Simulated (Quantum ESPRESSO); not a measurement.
**AgBr (Fm-3m): a volume series of phonon spectra**

Which modes of AgBr drive its thermal expansion?

What experiment has found for this phase:
- volume expansion coefficient 102.3 1e-6/K near room temperature (given in “Descriptors for thermal expansion in solids”, 2017, arXiv:1701.03966)

Main program and level: Quantum ESPRESSO 7.5; DFT LDA, scalar-relativistic, plane waves, PseudoDojo norm-conserving pseudopotentials.

The database entry behind the starting cell differs from later determinations by our own check (about 0.6 % short of the room-temperature cell), so it need not match the best structure at ambient conditions.

### Step 1. The starting structure

It takes space group Fm-3m (No. 225, cubic). Conventional cell: a = 5.740 Å, b = 5.740 Å, c = 5.740 Å, α = 90.00°, β = 90.00°, γ = 90.00°. Ag has 6 Br at 2.87 Å nearest. Br has 6 Ag at 2.87 Å nearest. Farther neighbours and most contacts between anions are not listed.

### Step 2. A first coarse run

A cheap single point shows whether the cell is a metal or an insulator and how far it is from rest; that sets the k-mesh and the occupations of what follows.

The input, probe.in:

```
 &control
    calculation='scf',
    prefix='x',
    outdir='./tmp',
    pseudo_dir='./pseudo',
    tprnfor=.true.,
    tstress=.true.,
    verbosity='high',
 /
 &system
    ibrav=0,
    nat=2,
    ntyp=2,
    ecutwfc=86.0,
    occupations='smearing',
    smearing='gaussian',
    degauss=0.01,
 /
 &electrons
    conv_thr=1.0d-07,
    mixing_beta=0.7,
    electron_maxstep=100,
 /
ATOMIC_SPECIES
 Ag    107.8682  Ag.upf
 Br     79.9040  Br.upf
CELL_PARAMETERS angstrom
     0.000000000    2.870150000    2.870150000
     2.870150000    0.000000000    2.870150000
     2.870150000    2.870150000    0.000000000
ATOMIC_POSITIONS crystal
 Ag     0.000000000   0.000000000   0.000000000
 Br     0.500000000   0.500000000   0.500000000
K_POINTS automatic
 6 6 6 0 0 0
```

On the command line:

```
OMP_NUM_THREADS=1 mpirun -n 4 pw.x -nk 4 -in probe.in > probe.out
```

What it wrote:

```text
Program PWSCF v.7.5

     This program is part of the open-source Quantum ESPRESSO suite
     for quantum simulation of materials; please cite
         "P. Giannozzi et al., J. Phys.:Condens. Matter 21 395502 (2009);
         "P. Giannozzi et al., J. Phys.:Condens. Matter 29 465901 (2017);
         "P. Giannozzi et al., J. Chem. Phys. 152 154105 (2020);
     in publications or presentations arising from this work. More details at

     Message from routine setup:
     using ibrav=0 with symmetry is DISCOURAGED, use correct ibrav instead

     G-vector sticks info
     --------------------
     sticks:   dense  smooth     PW     G-vecs:    dense   smooth      PW
     Sum        1393    1393    409                34333    34333    5329

     Using Slab Decomposition

     bravais-lattice index     =            0
     lattice parameter (alat)  =       7.6704  a.u.
     unit-cell volume          =     319.1100 (a.u.)^3
     number of atoms/cell      =            2
     number of atomic types    =            2
     number of electrons       =        26.00
     number of Kohn-Sham states=           17
     kinetic-energy cutoff     =      86.0000  Ry
     charge density cutoff     =     344.0000  Ry
     scf convergence threshold =      1.0E-07
     mixing beta               =       0.7000
     number of iterations used =            8  plain     mixing
     Exchange-correlation= SLA  PW   NOGX NOGC
                           (   1   4   0   0   0   0   0)

     celldm(1)=   7.670408  celldm(2)=   0.000000  celldm(3)=   0.000000
     celldm(4)=   0.000000  celldm(5)=   0.000000  celldm(6)=   0.000000

     crystal axes: (cart. coord. in units of alat)
               a(1) = (   0.000000   0.707107   0.707107 )
               a(2) = (   0.707107   0.000000   0.707107 )
               a(3) = (   0.707107   0.707107   0.000000 )

     reciprocal axes: (cart. coord. in units 2 pi/alat)
               b(1) = ( -0.707107  0.707107  0.707107 )
               b(2) = (  0.707107 -0.707107  0.707107 )
               b(3) = (  0.707107  0.707107 -0.707107 )

     PseudoPot. # 1 for Ag read from file:
     ./pseudo/Ag.upf
     Pseudo is Norm-conserving + core correction, Zval = 19.0
     Using radial grid of 1484 points,  6 beta functions with:
                l(1) =   0
                l(2) =   0
                l(3) =   1
                l(4) =   1
                l(5) =   2
                l(6) =   2

     PseudoPot. # 2 for Br read from file:
     ./pseudo/Br.upf
     Pseudo is Norm-conserving + core correction, Zval =  7.0
     Using radial grid of 1084 points,  6 beta functions with:
                l(1) =   0
                l(2) =   0
                l(3) =   1
                l(4) =   1
                l(5) =   2
                l(6) =   2

     atomic species   valence    mass     pseudopotential
     Ag               19.00   107.86820     Ag( 1.00)
     Br                7.00    79.90400     Br( 1.00)

     48 Sym. Ops., with inversion, found

                                    s                        frac. trans.

      isym =  1     identity

 cryst.   s( 1) = (     1          0          0      )
                  (     0          1          0      )
                  (     0          0          1      )

 cart.    s( 1) = (  1.0000000 -0.0000000  0.0000000 )
                  ( -0.0000000  1.0000000  0.0000000 )
                  ( -0.0000000  0.0000000  1.0000000 )

      isym =  2     180 deg rotation - cart. axis [0,0,1]

 cryst.   s( 2) = (     0          1         -1      )
                  (     1          0         -1      )
                  (     0          0         -1      )

 cart.    s( 2) = ( -1.0000000  0.0000000  0.0000000 )
                  (  0.0000000 -1.0000000  0.0000000 )
                  (  0.0000000 -0.0000000  1.0000000 )

      isym =  3     180 deg rotation - cart. axis [0,1,0]

 cryst.   s( 3) = (     0         -1          1      )
                  (     0         -1          0      )
                  (     1         -1          0      )

 cart.    s( 3) = ( -1.0000000 -0.0000000 -0.0000000 )
                  (  0.0000000  1.0000000 -0.0000000 )
                  (  0.0000000  0.0000000 -1.0000000 )

      isym =  4     180 deg rotation - cart. axis [1,0,0]

 cryst.   s( 4) = (    -1          0          0      )
                  (    -1          0          1      )
                  (    -1          1          0      )

 cart.    s( 4) = (  1.0000000  0.0000000 -0.0000000 )
                  ( -0.0000000 -1.0000000 -0.0000000 )
                  ( -0.0000000 -0.0000000 -1.0000000 )

      isym =  5     180 deg rotation - cart. axis [1,1,0]

 cryst.   s( 5) = (    -1          0          1      )
[...]
cart.    s( 5) = ( -0.0000000  1.0000000 -0.0000000 )
[...]
isym =  6     180 deg rotation - cart. axis [1,-1,0]

 cryst.   s( 6) = (     0         -1          0      )
[...]
cart.    s( 6) = (  0.0000000 -1.0000000 -0.0000000 )
[...]
isym =  7      90 deg rotation - cart. axis [0,0,-1]

 cryst.   s( 7) = (     0          1          0      )
[...]
cart.    s( 7) = (  0.0000000  1.0000000  0.0000000 )
[...]
isym =  8      90 deg rotation - cart. axis [0,0,1]

 cryst.   s( 8) = (     1          0         -1      )
[...]
cart.    s( 8) = ( -0.0000000 -1.0000000  0.0000000 )
[...]
isym =  9     180 deg rotation - cart. axis [1,0,1]

 cryst.   s( 9) = (    -1          1          0      )
[...]
cart.    s( 9) = (  0.0000000  0.0000000  1.0000000 )
[...]
isym = 10     180 deg rotation - cart. axis [-1,0,1]

 cryst.   s(10) = (     0          0         -1      )
[...]
cart.    s(10) = ( -0.0000000  0.0000000 -1.0000000 )
[...]
isym = 11      90 deg rotation - cart. axis [0,1,0]

 cryst.   s(11) = (     0          0          1      )
[...]
cart.    s(11) = ( -0.0000000 -0.0000000  1.0000000 )
[...]
isym = 12      90 deg rotation - cart. axis [0,-1,0]

 cryst.   s(12) = (     1         -1          0      )
[...]
cart.    s(12) = (  0.0000000 -0.0000000 -1.0000000 )
[...]
isym = 13     180 deg rotation - cart. axis [0,1,1]

 cryst.   s(13) = (     1          0          0      )
[...]
cart.    s(13) = ( -1.0000000  0.0000000 -0.0000000 )
[...]
1.0000   1.0000   1.0000   1.0000   1.0000   0.0000   0.0000   0.0000
     0.0000

          k = 0.2357 0.2357-0.2357 (  4299 PWs)   bands (ev):

   -82.0886 -45.6805 -45.6794 -45.6794  -6.8901   3.0902   3.9090   3.9090
     5.2966   5.2966   5.6214   7.5418   7.5418  11.1830  14.3711  15.2086
    15.2086

     occupation numbers
     1.0000   1.0000   1.0000   1.0000   1.0000   1.0000   1.0000   1.0000
     1.0000   1.0000   1.0000   1.0000   1.0000   0.0000   0.0000   0.0000
     0.0000

          k =-0.3536-0.3536 0.3536 (  4314 PWs)   bands (ev):

   -82.0886 -45.6809 -45.6794 -45.6794  -6.7678   2.5594   3.6978   3.6978
     5.3788   5.3788   5.7209   7.9187   7.9187  11.4169  14.2888  14.5082
    14.5082

     occupation numbers
     1.0000   1.0000   1.0000   1.0000   1.0000   1.0000   1.0000   1.0000
     1.0000   1.0000   1.0000   0.9927   0.9927   0.0000   0.0000   0.0000
     0.0000

          k = 0.2357 0.0000-0.0000 (  4300 PWs)   bands (ev):

[...]
17.1661

     occupation numbers
[...]
0.0000

          k = 0.3536 0.1179-0.1179 (  4296 PWs)   bands (ev):

[...]
16.4822

     occupation numbers
[...]
0.0000

          k =-0.2357-0.4714 0.4714 (  4304 PWs)   bands (ev):

[...]
15.6334

     occupation numbers
[...]
0.0000

          k =-0.1179-0.3536 0.3536 (  4299 PWs)   bands (ev):

[...]
15.3428

     occupation numbers
[...]
0.0000

          k = 0.0000-0.2357 0.2357 (  4313 PWs)   bands (ev):

[...]
occupation numbers
[...]
k = 0.4714 0.0000-0.0000 (  4304 PWs)   bands (ev):

[...]
occupation numbers
[...]
k =-0.1179-0.5893 0.5893 (  4291 PWs)   bands (ev):

[...]
occupation numbers
[...]
k =-0.0000-0.4714 0.4714 (  4277 PWs)   bands (ev):

[...]
occupation numbers
[...]
k =-0.7071 0.0000 0.0000 (  4264 PWs)   bands (ev):

[...]
18.7149

     occupation numbers
[...]
0.0000

          k =-0.2357-0.4714 0.7071 (  4294 PWs)   bands (ev):

[...]
16.3927

     occupation numbers
[...]
0.0000

          k =-0.1179-0.3536 0.5893 (  4306 PWs)   bands (ev):

   -82.0886 -45.6805 -45.6801 -45.6797  -6.7220   3.2788   3.8406   3.8797
     5.3303   5.3986   5.6461   6.1933   6.8659  11.8132  13.6745  15.5809
    15.9163

     occupation numbers
     1.0000   1.0000   1.0000   1.0000   1.0000   1.0000   1.0000   1.0000
     1.0000   1.0000   1.0000   1.0000   1.0000   0.0000   0.0000   0.0000
     0.0000

          k =-0.7071 0.2357 0.0000 (  4292 PWs)   bands (ev):

   -82.0886 -45.6806 -45.6801 -45.6799  -6.7148   3.7221   3.8621   4.1853
     5.4844   5.4863   5.5007   5.5702   6.2236  10.7239  15.0428  15.9014
    16.0019

     occupation numbers
     1.0000   1.0000   1.0000   1.0000   1.0000   1.0000   1.0000   1.0000
     1.0000   1.0000   1.0000   1.0000   1.0000   0.0000   0.0000   0.0000
     0.0000

     the Fermi energy is     8.1534 ev

!    total energy              =    -341.56979072 Ry
     estimated scf accuracy    <       0.00000005 Ry
     smearing contrib. (-TS)   =      -0.00002287 Ry
     internal energy E=F+TS    =    -341.56976785 Ry

     The total energy is F=E-TS. E is the sum of the following terms:
     one-electron contribution =    -189.23049345 Ry
     hartree contribution      =     104.06447612 Ry
     xc contribution           =     -56.39052887 Ry
     ewald contribution        =    -200.01322165 Ry

     convergence has been achieved in   6 iterations

     Forces acting on atoms (cartesian axes, Ry/au):

     atom    1 type  1   force =     0.00000000    0.00000000    0.00000000
     atom    2 type  2   force =    -0.00000000   -0.00000000    0.00000000
     The non-local contrib.  to forces
     atom    1 type  1   force =     0.00000000   -0.00000000    0.00000000
     atom    2 type  2   force =    -0.00000000   -0.00000000    0.00000000
     The ionic contribution  to forces
     atom    1 type  1   force =     0.00000000    0.00000000    0.00000000
     atom    2 type  2   force =     0.00000000   -0.00000000    0.00000000
     The local contribution  to forces
     atom    1 type  1   force =     0.00000000    0.00000000    0.00000000
     atom    2 type  2   force =    -0.00000000   -0.00000000   -0.00000000
     The core correction contribution to forces
     atom    1 type  1   force =     0.00000000   -0.00000000   -0.00000000
     atom    2 type  2   force =    -0.00000000   -0.00000000   -0.00000000
     The Hubbard contrib.    to forces
     atom    1 type  1   force =     0.00000000    0.00000000    0.00000000
     atom    2 type  2   force =     0.00000000    0.00000000    0.00000000
     The SCF correction term to forces
     atom    1 type  1   force =     0.00000000   -0.00000000   -0.00000000
     atom    2 type  2   force =     0.00000000   -0.00000000    0.00000000

     Total force =     0.000000     Total SCF correction =     0.000000

     Computing stress (Cartesian axis) and pressure

          total   stress  (Ry/bohr**3)                   (kbar)     P=      -41.63
  -0.00028298   0.00000000  -0.00000000          -41.63        0.00       -0.00
   0.00000000  -0.00028298  -0.00000000            0.00      -41.63       -0.00
  -0.00000000  -0.00000000  -0.00028298           -0.00       -0.00      -41.63

     kinetic stress (kbar)  35366.67      0.00      0.00
                                0.00  35366.67      0.00
                                0.00      0.00  35366.67

     local   stress (kbar) -17446.95     -0.00     -0.00
                               -0.00 -17446.95      0.00
                               -0.00      0.00 -17446.95

     nonloc. stress (kbar)   3266.61     -0.00      0.00
                               -0.00   3266.61      0.00
                                0.00      0.00   3266.61

     hartree stress (kbar)  15990.74      0.00      0.00
                                0.00  15990.74     -0.00
                                0.00     -0.00  15990.74

     exc-cor stress (kbar)   4761.65      0.00      0.00
                                0.00   4761.65      0.00
                                0.00      0.00   4761.65

     corecor stress (kbar) -11245.95     -0.00      0.00
                               -0.00 -11245.95      0.00
                                0.00      0.00 -11245.95

     ewald   stress (kbar) -30734.40      0.00      0.00
                                0.00 -30734.40      0.00
                                0.00      0.00 -30734.40

     hubbard stress (kbar)      0.00      0.00      0.00
                                0.00      0.00      0.00
                                0.00      0.00      0.00

     DFT-D   stress (kbar)      0.00      0.00      0.00
[...]
XDM     stress (kbar)      0.00      0.00      0.00
[...]
dft-nl  stress (kbar)      0.00      0.00      0.00
                                0.00      0.00      0.00
                                0.00      0.00      0.00

     TS-vdW  stress (kbar)      0.00      0.00      0.00
                                0.00      0.00      0.00
                                0.00      0.00      0.00

     MDB     stress (kbar)      0.00      0.00      0.00
                                0.00      0.00      0.00
                                0.00      0.00      0.00

     3D-RISM stress (kbar)      0.00      0.00      0.00
                                0.00      0.00      0.00
                                0.00      0.00      0.00

     Writing all to output data dir ./tmp/x.save/ :
     XML data file, charge density, pseudopotentials, collected wavefunctions

   JOB DONE.
```

The job ended after 4.8 s (4 MPI ranks of Arm Neoverse V1, shared host; 19 s of CPU time).

This step gave:

```yaml
volume_per_atom: 23.64 Å³
pressure: -4.163 GPa
gap_on_the_k_mesh: 0.3749 eV
```

The start is under -4.2 GPa at this level and looks like an insulator or semiconductor on this mesh.

(Part 1 of 8 ends here.)

[Logs are printed without paths, hosts, clocks, repeated set-up lines and the standing remarks that a program may print on its own settings, such as how far it seeks lower states.]

[Hosts, paths, dates, database ids (printed as entryN), source tags and the programs' standing remarks are cut or masked in the printed files.]

[A step with changed settings may run another functional than the one named; its input shows which.]

[Of the runs on displaced cells, only some may be shown.]
